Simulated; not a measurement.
```cif
data_in
_symmetry_space_group_name_H-M 'I4/mmm'
_symmetry_Int_Tables_number 139
_cell_length_a 3.2913
_cell_length_b 3.2913
_cell_length_c 5.0856
_cell_angle_alpha 90.000
_cell_angle_beta 90.000
_cell_angle_gamma 90.000
_cell_volume 55.09
loop_
_atom_site_label
_atom_site_type_symbol
_atom_site_symmetry_multiplicity
_atom_site_Wyckoff_symbol
_atom_site_fract_x
_atom_site_fract_y
_atom_site_fract_z
_atom_site_occupancy
In1 In 2 a 0.00000 0.00000 0.00000 1
_calc_subject 'In (I4/mmm): phonon-mediated transition temperature'
_calc_method 'DFT PBE, scalar-relativistic, plane waves, PAW'
_calc_program 'unnamed code'
_calc_settings_of_one_run 'cutoff 420 eV, 18×18×18 k-mesh, Methfessel-Paxton occupations, smearing width 0.2 eV, 24×24×24 scattering mesh, 6×6×6 q-mesh'
_calc_cost '8 runs, 48 min in all on 4 threads of Arm Neoverse V2, shared host (the runs of this entry)'
_calc_notes 'In doubt: the program doubts the meshes or the phonons of the coupling sums (in some of the runs), which bears on λ, Tc and transport values. The program’s warnings: eigensolver not converged and vibrations at or below zero. The resistivity is not converged: the component that moves most changes by 12 % between the two finest meshes at 300 K. Rows over the melting point describe no crystal. By the run’s own test λ is not converged in the fine mesh: it moves by 3 % between the two finest. The run’s transport test calls it not converged in the mesh; ρ(300 K) moves by 12 % in the component that moves most. μ* is a typed number, phonons are harmonic, and spin fluctuations are left out; at μ* = 0.13 McMillan’s formula turns 1 % in λ into about 1.8 % in Tc.'
_calc_meshes 'q 6×6×6, k 18×18×18, scattering 24×24×24'
_calc_coupling_constant_lambda '0.969'
_calc_log_mean_phonon_energy_omega_log '5.32 meV'
_calc_allen_dynes_tc_at_mu_star_0p1 '4.36 K'
_calc_allen_dynes_tc_at_mu_star_0p13 '3.69 K'
_calc_anisotropic_eliashberg_tc_at_mu_star_0p1 '4.2 K'
_calc_anisotropic_eliashberg_tc_at_mu_star_0p13 '3.46 K'
```

[Logs are printed without paths, hosts, clocks, repeated set-up lines and the standing remarks that a program may print on its own settings, such as how far it seeks lower states.]

[Hosts, paths, dates, database ids (printed as entryN), source tags and the programs' standing remarks are cut or masked in the printed files.]
